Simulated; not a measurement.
# Charge state 0 of Sb_Li in LiTaF6 (R-3)

Wanted: the geometry of Sb_Li at charge 0 in LiTaF6 (R-3), and the states that it brings. We take a cell of 64 host atoms with 1 Li taken out and 1 Sb put in.

Calculated with an electronic-structure code; plane-wave PAW DFT, LDA; relaxation and single points of a defect supercell.

## 1. The structure

The cell holds 64 atoms: 7 Li, 8 Ta, 48 F and 1 Sb. Its edges and angles: a = 10.633 Å, b = 10.633 Å, c = 10.633 Å, α = 56.4°, β = 56.4°, γ = 56.4°. It derives from LiTaF6 (space group R-3). Nearest the centre at fractional (0.250, 0.750, 0.750): Sb25 at 0.00 Å, F28 at 1.95 Å, F31 at 1.95 Å, F30 at 1.95 Å, F32 at 1.95 Å, F29 at 1.95 Å, F27 at 1.95 Å, F47 at 3.65 Å.

As a file:

```xyz
64
Lattice="5.0267 2.9022 8.9092 -5.0267 2.9022 8.9092 0.0000 -5.8043 8.9092" Properties=species:S:1:pos:R:3 pbc="T T T"
Li    0.0000    0.0000    6.6819
Ta    0.0000    0.0000    0.0000
F     0.9809   -1.2412    7.8146
F    -1.5653   -0.2289    7.8146
F     0.5844    1.4701    7.8146
F    -0.9809    1.2412    5.5492
F     1.5653    0.2289    5.5492
F    -0.5844   -1.4701    5.5492
Li    0.0000   -2.9022   11.1365
Ta    0.0000   -2.9022    4.4546
F     0.9809   -4.1433   12.2692
F    -1.5653   -3.1311   12.2692
F     0.5844   -1.4321   12.2692
F    -0.9809   -1.6610   10.0038
F     1.5653   -2.6733   10.0038
F    -0.5844   -4.3722   10.0038
Li   -2.5134    1.4511   11.1365
Ta   -2.5134    1.4511    4.4546
F    -1.5325    0.2099   12.2692
F    -4.0787    1.2222   12.2692
F    -1.9289    2.9211   12.2692
F    -3.4942    2.6923   10.0038
F    -0.9480    1.6800   10.0038
F    -3.0978   -0.0190   10.0038
Sb   -2.5134   -1.4511   15.5911
Ta   -2.5134   -1.4511    8.9092
F    -1.5325   -2.6923   16.7239
F    -4.0787   -1.6800   16.7239
F    -1.9289    0.0190   16.7239
F    -3.4942   -0.2099   14.4584
F    -0.9480   -1.2222   14.4584
F    -3.0978   -2.9211   14.4584
Li    2.5134    1.4511   11.1365
Ta    2.5134    1.4511    4.4546
F     3.4942    0.2099   12.2692
F     0.9480    1.2222   12.2692
F     3.0978    2.9211   12.2692
F     1.5325    2.6923   10.0038
F     4.0787    1.6800   10.0038
F     1.9289   -0.0190   10.0038
Li    2.5134   -1.4511   15.5911
Ta    2.5134   -1.4511    8.9092
F     3.4942   -2.6923   16.7239
F     0.9480   -1.6800   16.7239
F     3.0978    0.0190   16.7239
F     1.5325   -0.2099   14.4584
F     4.0787   -1.2222   14.4584
F     1.9289   -2.9211   14.4584
Li    0.0000    2.9022   15.5911
Ta    0.0000    2.9022    8.9092
F     0.9809    1.6610   16.7239
F    -1.5653    2.6733   16.7239
F     0.5844    4.3722   16.7239
F    -0.9809    4.1433   14.4584
F     1.5653    3.1311   14.4584
F    -0.5844    1.4321   14.4584
Li    0.0000    0.0000   20.0457
Ta    0.0000    0.0000   13.3638
F     0.9809   -1.2412   21.1785
F    -1.5653   -0.2289   21.1785
F     0.5844    1.4701   21.1785
F    -0.9809    1.2412   18.9130
F     1.5653    0.2289   18.9130
F    -0.5844   -1.4701   18.9130
```

Known beforehand: the electronic dielectric constant, 2.33, and the static one, (6.24, 6.24, 6.42), computed on the host (DFPT, LDA).

The cell's shortest repeat is 10.1 Å.

## 2. Relaxation, LDA

The atoms start from small random displacements, which break the site symmetry. Forces are taken at one point at (¼, ¼, ¼).

A first try with fixed occupations did not converge (60 cycles in all, 23 s). This run has a Fermi–Dirac width of 0.01 eV.

Contents of q0.relax_smeared/input.yaml:

```yaml
crystal:
  lattice:
    - [2.51335179, 1.45108435, 4.45460915]
    - [-2.51335179, 1.45108435, 4.45460915]
    - [0.0, -2.90216864, 4.45460916]
  atoms:
    - { symbol: Li, position: [0.5, 0.5, 0.5] }
    - { symbol: Ta, position: [0.0, 0.0, 0.0] }
    - { symbol: F, position: [0.63733925, 0.24706806, 0.86987386] }
    - { symbol: F, position: [0.24706806, 0.86987386, 0.63733925] }
    - { symbol: F, position: [0.86987386, 0.63733925, 0.24706806] }
    - { symbol: F, position: [0.36266075, 0.75293194, 0.13012614] }
    - { symbol: F, position: [0.75293194, 0.13012614, 0.36266075] }
    - { symbol: F, position: [0.13012614, 0.36266075, 0.75293194] }
  supercell: [2, 2, 2]
  defects: [{ substitution: { at: 24, symbol: Sb } }]
basis:
  ecutwfc: 420
  xc_grid: 2
hamiltonian:
  xc: lda
kpoints:
  mp_grid: { grid: [1, 1, 1], shift: [0.25, 0.25, 0.25] }
scf:
  occupations: { method: fermi_dirac, width: 0.01 }
  max_iter: 60
output:
  forces: true
  charged_corrections: { epsilon: 2.33, static_epsilon: [6.24, 6.24, 6.42] }
relax:
  f_tol: 0.02
  max_steps: 80
  random_displacement: { seed: 6159 }
checkpoint:
  write: "../q0.relax_smeared.run"
  compress: false
  write_wavefunctions: true
  write_every: 100000
```

Started as:

```
$ dft run input.yaml --threads 4 --pin off --max-ram 6594MiB --backend cpu --events-out ev --progress --plain --runs-dir out
```

Numbers of over 12 decimals in the logs are rounded to 6 here.

The log of the run:

```text
[... repeated set-up lines and file paths are left out, and long positions are rounded to six places ...]
Engine: dft, x86_64-unknown-linux-gnu
Pseudopotentials: kind: paw
Pseudopotential: Li, paw, valence charge 3, recommended cutoff 420 eV (normal), Li.paw
Pseudopotential: Ta, paw, valence charge 13, recommended cutoff 420 eV (normal), Ta.paw
Pseudopotential: F, paw, valence charge 7, recommended cutoff 420 eV (normal), F.paw
Pseudopotential: Sb, paw, valence charge 15, recommended cutoff 420 eV (normal), Sb.paw
Functional definition: SPW92
  exchange = slater_x
  correlation = pw_c
Crystal: 64 atoms, lattice volume = 779.824 Å³
Basis set: ecut = 420 eV, 15251 PW (Γ), exchange–correlation on 144×144×144 points (8 copies of the dense FFT grid, shifted against one another)
Bands: 302, of which v1, the nominal top of the filled ones, is band 238 counted from 1 (237 counted from 0)
Symmetry: 1 space group operations
k-points: 1
Non-local potential: Li, projectors of the file, l = 0: 3, l = 1: 2, l = 2: 1
Non-local potential: Ta, projectors of the file, l = 0: 3, l = 1: 2, l = 2: 2, l = 3: 1
Non-local potential: F, projectors of the file, l = 0: 2, l = 1: 2, l = 2: 1
Non-local potential: Sb, projectors of the file, l = 0: 2, l = 1: 2, l = 2: 2, l = 3: 2
PAW form: soft (Blöchl's): semilocal exchange-correlation on the pseudo side does not see the compensation charge
PAW frozen core: Ta, regenerated for the run's functional, and the local potential with it (the file was generated under x = pbe(κ = 0.804, μ = 0.219515), c = pbe(β = 0.066725))
PAW frozen core: F, regenerated for the run's functional, and the local potential with it (the file was generated under x = pbe(κ = 0.804, μ = 0.219515), c = pbe(β = 0.066725))
PAW frozen core: Sb, regenerated for the run's functional, and the local potential with it (the file was generated under x = pbe(κ = 0.804, μ = 0.219515), c = pbe(β = 0.066725))
PAW one-centre angular grid: Li, 110 points (default); XC on 64 Gauss nodes
PAW one-centre angular grid: Ta, 590 points (default); XC on 64 Gauss nodes
PAW one-centre angular grid: F, 110 points (default); XC on 64 Gauss nodes
PAW one-centre angular grid: Sb, 590 points (default); XC on 64 Gauss nodes
Initial density: superposition of atomic densities (neutral atoms: chi_scale 0, normalization atom), corrected by the library's trained network
Initial wavefunctions: pseudopotential atomic-orbital guess
Functional: x = slater, c = lda
SCF iter   1: F=—  HF=-123368.510088 eV  |F-HF|=—  |Δ(HF+E_count)|=         —  Δρ=2.72e-2  dr2=6.53e0  ethr=1.77e-3  ⟨swp⟩=5.0  Hψ=1159  notcnv=0  defer=29
preconditioner: auto → LDOS  [insulator: Δε(μ)=0.075 eV  Ē_g=15.575 eV  σ=0.010 eV  W_gap=0.95  n_scr=198 (ndim 8)  ℏωp=25.9 eV  f_vac=0.149  D(μ)=9.83/eV (n_scr^D=52)  ε∞_Penn≈3.8  β→1.0]
SCF iter   2: F=—  HF=-123368.635278 eV  |F-HF|=—  |Δ(HF+E_count)|=   1.25e-1  Δρ=3.44e-2  dr2=7.60e0  ethr=1.37e-3  ⟨swp⟩=2.0  Hψ=559  notcnv=0  defer=41
SCF iter   3: F=—  HF=-123367.400924 eV  |F-HF|=—  |Δ(HF+E_count)|=    1.23e0  Δρ=1.08e-2  dr2=1.24e0  ethr=1.37e-3  ⟨swp⟩=2.0  Hψ=520  notcnv=0  defer=41
SCF iter   4: F=—  HF=-123367.372385 eV  |F-HF|=—  |Δ(HF+E_count)|=   2.85e-2  Δρ=1.18e-2  dr2=2.11e0  ethr=2.61e-4  ⟨swp⟩=2.0  Hψ=519  notcnv=0  defer=41
SCF iter   5: F=—  HF=-123367.257088 eV  |F-HF|=—  |Δ(HF+E_count)|=   1.15e-1  Δρ=7.81e-3  dr2=5.89e-1  ethr=2.61e-4  ⟨swp⟩=2.0  Hψ=278  notcnv=0  defer=41
SCF iter   6: F=—  HF=-123367.222538 eV  |F-HF|=—  |Δ(HF+E_count)|=   3.45e-2  Δρ=5.50e-3  dr2=3.70e-1  ethr=1.24e-4  ⟨swp⟩=3.0  Hψ=377  notcnv=0  defer=37
SCF iter   7: F=—  HF=-123367.180121 eV  |F-HF|=—  |Δ(HF+E_count)|=   4.24e-2  Δρ=4.33e-3  dr2=2.71e-1  ethr=7.77e-5  ⟨swp⟩=2.0  Hψ=293  notcnv=0  defer=37
SCF iter   8: F=—  HF=-123367.169790 eV  |F-HF|=—  |Δ(HF+E_count)|=   1.03e-2  Δρ=2.11e-3  dr2=7.71e-2  ethr=5.69e-5  ⟨swp⟩=2.0  Hψ=266  notcnv=0  defer=37
SCF iter   9: F=—  HF=-123367.164308 eV  |F-HF|=—  |Δ(HF+E_count)|=   5.48e-3  Δρ=2.00e-3  dr2=4.09e-2  ethr=1.62e-5  ⟨swp⟩=2.0  Hψ=289  notcnv=0  defer=37
SCF iter  10: F=—  HF=-123367.162650 eV  |F-HF|=—  |Δ(HF+E_count)|=   1.66e-3  Δρ=1.47e-3  dr2=3.16e-2  ethr=8.59e-6  ⟨swp⟩=2.0  Hψ=273  notcnv=0  defer=37
SCF iter  11: F=—  HF=-123367.161539 eV  |F-HF|=—  |Δ(HF+E_count)|=   1.11e-3  Δρ=7.71e-4  dr2=1.21e-2  ethr=6.63e-6  ⟨swp⟩=1.0  Hψ=265  notcnv=0  defer=37
SCF iter  12: F=—  HF=-123367.160976 eV  |F-HF|=—  |Δ(HF+E_count)|=   5.63e-4  Δρ=8.55e-4  dr2=1.28e-2  ethr=2.53e-6  ⟨swp⟩=1.0  Hψ=265  notcnv=0  defer=37
SCF iter  13: F=—  HF=-123367.160613 eV  |F-HF|=—  |Δ(HF+E_count)|=   3.63e-4  Δρ=5.24e-4  dr2=5.78e-3  ethr=2.53e-6  ⟨swp⟩=1.0  Hψ=348  notcnv=0  defer=37
SCF iter  14: F=—  HF=-123367.159108 eV  |F-HF|=—  |Δ(HF+E_count)|=   1.51e-3  Δρ=4.28e-4  dr2=5.63e-3  ethr=1.21e-6  ⟨swp⟩=2.0  Hψ=267  notcnv=0  defer=37
SCF iter  15: F=—  HF=-123367.158916 eV  |F-HF|=—  |Δ(HF+E_count)|=   1.92e-4  Δρ=2.57e-4  dr2=1.72e-3  ethr=1.18e-6  ⟨swp⟩=1.0  Hψ=265  notcnv=0  defer=37
SCF iter  16: F=—  HF=-123367.158830 eV  |F-HF|=—  |Δ(HF+E_count)|=   8.53e-5  Δρ=2.56e-4  dr2=1.55e-3  ethr=3.61e-7  ⟨swp⟩=1.0  Hψ=265  notcnv=0  defer=37
SCF iter  17: F=—  HF=-123367.158754 eV  |F-HF|=—  |Δ(HF+E_count)|=   7.67e-5  Δρ=2.03e-4  dr2=7.50e-4  ethr=3.25e-7  ⟨swp⟩=1.0  Hψ=265  notcnv=0  defer=37
SCF iter  18: F=—  HF=-123367.158710 eV  |F-HF|=—  |Δ(HF+E_count)|=   4.37e-5  Δρ=1.47e-4  dr2=4.25e-4  ethr=1.58e-7  ⟨swp⟩=1.0  Hψ=265  notcnv=0  defer=37
SCF iter  19: F=—  HF=-123367.158684 eV  |F-HF|=—  |Δ(HF+E_count)|=   2.59e-5  Δρ=1.30e-4  dr2=2.45e-4  ethr=8.92e-8  ⟨swp⟩=1.0  Hψ=265  notcnv=0  defer=37
SCF iter  20: F=—  HF=-123367.158660 eV  |F-HF|=—  |Δ(HF+E_count)|=   2.36e-5  Δρ=1.15e-4  dr2=1.47e-4  ethr=5.14e-8  ⟨swp⟩=2.0  Hψ=267  notcnv=0  defer=37
SCF iter  21: F=—  HF=-123367.158653 eV  |F-HF|=—  |Δ(HF+E_count)|=   7.14e-6  Δρ=7.61e-5  dr2=9.43e-5  ethr=3.08e-8  ⟨swp⟩=1.0  Hψ=265  notcnv=0  defer=37
SCF iter  22: F=—  HF=-123367.158643 eV  |F-HF|=—  |Δ(HF+E_count)|=   1.03e-5  Δρ=3.61e-5  dr2=2.60e-5  ethr=1.98e-8  ⟨swp⟩=2.0  Hψ=408  notcnv=0  defer=37
SCF iter  23: F=—  HF=-123367.158642 eV  |F-HF|=—  |Δ(HF+E_count)|=   1.34e-6  Δρ=2.74e-5  dr2=1.54e-5  ethr=5.45e-9  ⟨swp⟩=1.0  Hψ=265  notcnv=0  defer=37
SCF iter  24: F=-123367.158637 eV  HF=-123367.158641 eV  |F-HF|=3.20e-6  |Δ(HF+E_count)|=   1.19e-6  Δρ=1.38e-5  dr2=3.50e-6  ethr=2.10e-9  ⟨swp⟩=3.0  Hψ=783  notcnv=0
SCF 1 converged in 24 iterations: F = -123367.158637 eV  dr2 = 3.50e-6
[...]
relax step  19: F+E_penalty+E_count = -123374.71371767 eV  Δ(F+E_penalty+E_count) = -3.766e-5 eV  max|allowed force component| = 8.000e-2 eV/Å  Δτ_max = 0.0448 Å  (7 SCF iters, dr2 threshold 9.59e-7 eV, accepted)
relax step  20: F+E_penalty+E_count = -123374.71580967 eV  Δ(F+E_penalty+E_count) = -2.092e-3 eV  max|allowed force component| = 4.851e-2 eV/Å  Δτ_max = 0.0141 Å  (5 SCF iters, dr2 threshold 6.40e-6 eV, accepted)
relax step  21: F+E_penalty+E_count = -123374.71862585 eV  Δ(F+E_penalty+E_count) = -2.816e-3 eV  max|allowed force component| = 3.451e-2 eV/Å  Δτ_max = 0.0395 Å  (7 SCF iters, dr2 threshold 8.65e-7 eV, accepted)
relax step  22: F+E_penalty+E_count = -123374.72102838 eV  Δ(F+E_penalty+E_count) = -2.403e-3 eV  max|allowed force component| = 7.176e-2 eV/Å  Δτ_max = 0.0224 Å  (7 SCF iters, dr2 threshold 4.38e-7 eV, accepted)
relax step  23: F+E_penalty+E_count = -123374.76700255 eV  Δ(F+E_penalty+E_count) = -4.597e-2 eV  max|allowed force component| = 4.544e-1 eV/Å  Δτ_max = 0.1943 Å  (8 SCF iters, dr2 threshold 2.61e-6 eV, accepted)
relax step  24: F+E_penalty+E_count = -123374.83808290 eV  Δ(F+E_penalty+E_count) = -7.108e-2 eV  max|allowed force component| = 4.547e-1 eV/Å  Δτ_max = 0.1952 Å  (6 SCF iters, dr2 threshold 1.00e-4 eV, accepted)
relax step  25: F+E_penalty+E_count = -123374.83148899 eV  Δ(F+E_penalty+E_count) = +6.594e-3 eV  max|allowed force component| = 1.124e0 eV/Å  Δτ_max = 0.1587 Å  (6 SCF iters, dr2 threshold 1.00e-4 eV, rejected (line search))
relax step  26: F+E_penalty+E_count = -123374.90396079 eV  Δ(F+E_penalty+E_count) = -6.588e-2 eV  max|allowed force component| = 1.660e-1 eV/Å  Δτ_max = 0.0764 Å  (9 SCF iters, accepted)
relax step  27: F+E_penalty+E_count = -123374.94712378 eV  Δ(F+E_penalty+E_count) = -4.316e-2 eV  max|allowed force component| = 1.027e-1 eV/Å  Δτ_max = 0.1000 Å  (7 SCF iters, dr2 threshold 3.67e-6 eV, accepted)
relax step  28: F+E_penalty+E_count = -123374.98838112 eV  Δ(F+E_penalty+E_count) = -4.126e-2 eV  max|allowed force component| = 1.528e-1 eV/Å  Δτ_max = 0.1461 Å  (8 SCF iters, dr2 threshold 1.40e-6 eV, accepted)
relax step  29: F+E_penalty+E_count = -123375.00173643 eV  Δ(F+E_penalty+E_count) = -1.336e-2 eV  max|allowed force component| = 2.186e-1 eV/Å  Δτ_max = 0.1247 Å  (7 SCF iters, dr2 threshold 8.93e-6 eV, accepted)
relax step  30: F+E_penalty+E_count = -123375.01429610 eV  Δ(F+E_penalty+E_count) = -1.256e-2 eV  max|allowed force component| = 1.834e-1 eV/Å  Δτ_max = 0.0379 Å  (5 SCF iters, dr2 threshold 4.78e-5 eV, accepted)
relax step  31: F+E_penalty+E_count = -123375.02061165 eV  Δ(F+E_penalty+E_count) = -6.316e-3 eV  max|allowed force component| = 9.332e-2 eV/Å  Δτ_max = 0.0553 Å  (5 SCF iters, dr2 threshold 2.37e-5 eV, accepted)
relax step  32: F+E_penalty+E_count = -123375.00640811 eV  Δ(F+E_penalty+E_count) = +1.420e-2 eV  max|allowed force component| = 3.118e-1 eV/Å  Δτ_max = 0.1096 Å  (8 SCF iters, dr2 threshold 2.26e-6 eV, rejected (line search))
relax step  33: F+E_penalty+E_count = -123375.02835436 eV  Δ(F+E_penalty+E_count) = -7.743e-3 eV  max|allowed force component| = 2.006e-2 eV/Å  Δτ_max = 0.0528 Å  (8 SCF iters, accepted)
SCF iter   1: F=—  HF=-123375.031079 eV  |F-HF|=—  |Δ(HF+E_count)|=         —  Δρ=8.32e-4  dr2=3.37e-3  ethr=4.95e-6  ⟨swp⟩=5.0  Hψ=837  notcnv=0  defer=58
SCF iter   2: F=—  HF=-123375.030249 eV  |F-HF|=—  |Δ(HF+E_count)|=   8.30e-4  Δρ=3.87e-4  dr2=5.65e-4  ethr=7.09e-7  ⟨swp⟩=2.0  Hψ=555  notcnv=0  defer=56
SCF iter   3: F=—  HF=-123375.030135 eV  |F-HF|=—  |Δ(HF+E_count)|=   1.14e-4  Δρ=1.23e-4  dr2=8.40e-5  ethr=1.19e-7  ⟨swp⟩=2.0  Hψ=474  notcnv=0  defer=56
SCF iter   4: F=—  HF=-123375.028991 eV  |F-HF|=—  |Δ(HF+E_count)|=   1.14e-3  Δρ=4.33e-5  dr2=1.24e-5  ethr=1.77e-8  ⟨swp⟩=2.0  Hψ=474  notcnv=0  defer=56
SCF iter   5: F=—  HF=-123375.028988 eV  |F-HF|=—  |Δ(HF+E_count)|=   2.59e-6  Δρ=1.02e-5  dr2=1.43e-6  ethr=2.61e-9  ⟨swp⟩=2.0  Hψ=474  notcnv=0  defer=56
SCF iter   6: F=—  HF=-123375.028988 eV  |F-HF|=—  |Δ(HF+E_count)|=   2.91e-7  Δρ=5.98e-6  dr2=2.53e-7  ethr=3.00e-10  ⟨swp⟩=2.0  Hψ=474  notcnv=0  defer=56
SCF iter   7: F=-123375.028988 eV  HF=-123375.028988 eV  |F-HF|=3.84e-8  |Δ(HF+E_count)|=   4.65e-8  Δρ=3.04e-6  dr2=5.70e-8  ethr=2.10e-11  ⟨swp⟩=4.0  Hψ=921  notcnv=0
SCF 34 converged in 7 iterations: F = -123375.028988 eV  dr2 = 5.70e-8
relax step  34: F+E_penalty+E_count = -123375.02898788 eV  Δ(F+E_penalty+E_count) = -6.335e-4 eV  max|allowed force component| = 1.659e-2 eV/Å  Δτ_max = 0.0142 Å  (7 SCF iters, accepted)
NSCF: frozen V_eff on 1 k-points
the band table was solved once a step of the walk had ended and its energy, with any forces and stress, was formed, with the checks that follow a solve (1122 applications of the Hamiltonian). They found nothing against the state; [...]
SCF converged after 7 iterations
Free energy (F): -123375.028988 eV
Harris-Foulkes:  -123375.028988 eV  (|F-HF|=3.84e-8)
Internal energy: -123375.028988 eV  (E = F + TS)
E sigma→0 (E₀):  -123375.028988 eV
Fermi energy:    6.632369 eV
--- Per-component energies (eV) ---
  E_band       = -5155.441558
  E_kinetic    = 13099.128058
  E_local      = -40937.293124  (includes V_loc(G=0)·N_el)
  E_nonlocal   = 3931.836242
  E_hartree    = 15063.219178
  E_xc         = -5664.961756
  E_vxc        = -6639.257081  (∫ρ·V_xc dr)
  E_paw        = -78749.483961  (= ΣΔE_a)
  E_vpaw       = -4736.391045  (= ΣTr[D̂ρ^β])
  E_aug_tail   = 0.098446  (compensation charges beyond the density's cutoff)
  E_ewald      = -30125.638198
  E_core_change = 8.066128  (= ΣΔE_core)
  E_smearing   = -0.000000  (= −TS)
  E_closure    = 0.000000  (closes the sum)
  Σ components = -123375.028988   (vs F -123375.028988, Δ=0.00e0)
--- Forces (eV/Å), atoms counted from 1 ---
  atom   1  Li    -0.00019476     0.00464010    -0.00437010
  atom   2  Ta     0.00446748     0.00429605     0.00870905
  [... 3 atoms left out ...]
  atom   6  F      0.00241846     0.00172527     0.00280601
  [... 18 atoms left out ...]
  atom  25  Sb     0.00818415     0.00394111     0.00112315
  [... 1 atom left out ...]
  atom  27  F     -0.00005646    -0.00806173    -0.00379187
  atom  28  F     -0.00411630     0.00224611    -0.00454076
  atom  29  F     -0.01030556     0.00059930    -0.01263432
  atom  30  F     -0.00339997    -0.00165781    -0.00626765
  atom  31  F     -0.00412965     0.00389174     0.00153586
  atom  32  F      0.00133278    -0.00302686    -0.00002812
  [... 14 atoms left out ...]
  atom  47  F     -0.00292568    -0.00103889    -0.00135053
  [... 8 atoms left out ...]
  atom  56  F      0.00615926     0.00034661    -0.00667372
  [... 8 atoms left out ...]
  max |Σ_I F_I| component: 1.74e-4 eV/Å
--- Band table (eV) ---
  k-point 0: bands = ["-64.9271", "-64.9084", "-64.8144", "-64.7842", [... 294 left out ...] "15.0418", "15.1597", "15.3795", "15.4368"]
--- Relaxed structure (34 steps of the walk, 32 accepted, 0 SCFs on fresh bases) ---
  F+E_penalty+E_count = -123375.02898788 eV   max|allowed force component| = 1.659e-2 eV/Å
  atoms:
    - { symbol: Li, position: [0.251050, 0.254919, 0.252385] }
    - { symbol: Ta, position: [-0.008361, -0.001544, 0.007709] }
    [... 3 atoms left out ...]
    - { symbol: F, position: [0.178023, 0.379856, 0.065460] }
    [... 18 atoms left out ...]
    - { symbol: Sb, position: [0.330129, 0.794368, 0.657807] }
    [... 1 atom left out ...]
    - { symbol: F, position: [0.324571, 0.652775, 0.937419] }
    - { symbol: F, position: [0.112264, 0.939921, 0.817804] }
    - { symbol: F, position: [0.563263, 0.751869, 0.633784] }
    - { symbol: F, position: [0.192116, 0.898876, 0.505370] }
    - { symbol: F, position: [0.382202, 0.471449, 0.724839] }
    - { symbol: F, position: [0.053170, 0.683816, 0.879034] }
    [... 14 atoms left out ...]
    - { symbol: F, position: [0.887157, 0.065673, 0.672651] }
    [... 8 atoms left out ...]
    - { symbol: F, position: [0.516456, 0.673338, 0.448140] }
    [... 8 atoms left out ...]
```

Wall time 3.7 min (4 threads of Intel Xeon Platinum 8488C (Sapphire Rapids), shared host); peak memory 1.7 GiB; 14 min of CPU time.

The steps of the relaxation (22 of 34):

```tsv
step	energy less that of the first step (eV)	largest force component (eV/Å)
1	0.0000	6.0246
3	-5.7794	0.8229
4	-6.1711	0.7015
6	-6.5912	0.3920
7	-6.7156	0.3778
9	-6.9116	0.7600
10	-7.0216	0.5165
12	-7.2831	0.6017
14	-7.4585	0.6404
15	-7.5162	0.3028
17	-7.5528	0.0442
18	-7.5550	0.0447
20	-7.5572	0.0485
21	-7.5600	0.0345
23	-7.6084	0.4544
25	-7.6729	1.1240
26	-7.7453	0.1660
28	-7.8297	0.1528
29	-7.8431	0.2186
31	-7.8620	0.0933
32	-7.8478	0.3118
34	-7.8704	0.0166
```

Relaxation steps 25, 32 were tried and not accepted.

The atoms that moved most (Å, from the sites as typed, ahead of the random displacement, the mean shift of all atoms taken out):

```tsv
atom	dx	dy	dz	length
F29	0.978	0.120	0.642	1.176
Sb25	0.177	0.897	0.291	0.960
F31	0.496	-0.507	-0.392	0.810
F56	-0.207	-0.579	0.137	0.630
F30	-0.062	0.444	-0.233	0.505
F62	-0.149	0.269	0.348	0.465
F13	0.235	0.073	-0.351	0.428
F27	-0.120	0.088	0.338	0.370
```

The largest force component ends at 0.0166 eV/Å, within the tolerance of 0.02 eV/Å. The energy fell by 7.87 eV, counted from the randomly displaced start.

Neighbours of Sb25 at the end:

```tsv
atom	distance (Å)
F29	2.145
F30	2.202
F28	2.290
F56	2.453
F27	2.462
Ta42	2.834
F31	2.869
F32	2.949
```

Among the bonds that opened: F31–Sb25 1.95 to 2.87 Å; F32–Sb25 1.95 to 2.95 Å.

(Part 1 of 2 ends here.)

[Logs are printed without paths, hosts, clocks, repeated set-up lines and the standing remarks that a program may print on its own settings, such as how far it seeks lower states.]

[Hosts, paths, dates, database ids (printed as entryN), source tags and the programs' standing remarks are cut or masked in the printed files.]

[A defect's name tells the site on which it was built; relaxed atoms can leave that site.]

[For some hosts the program warned that the k-mesh of the response run may be too coarse for force constants and the static dielectric constant; such warnings are not shown here.]
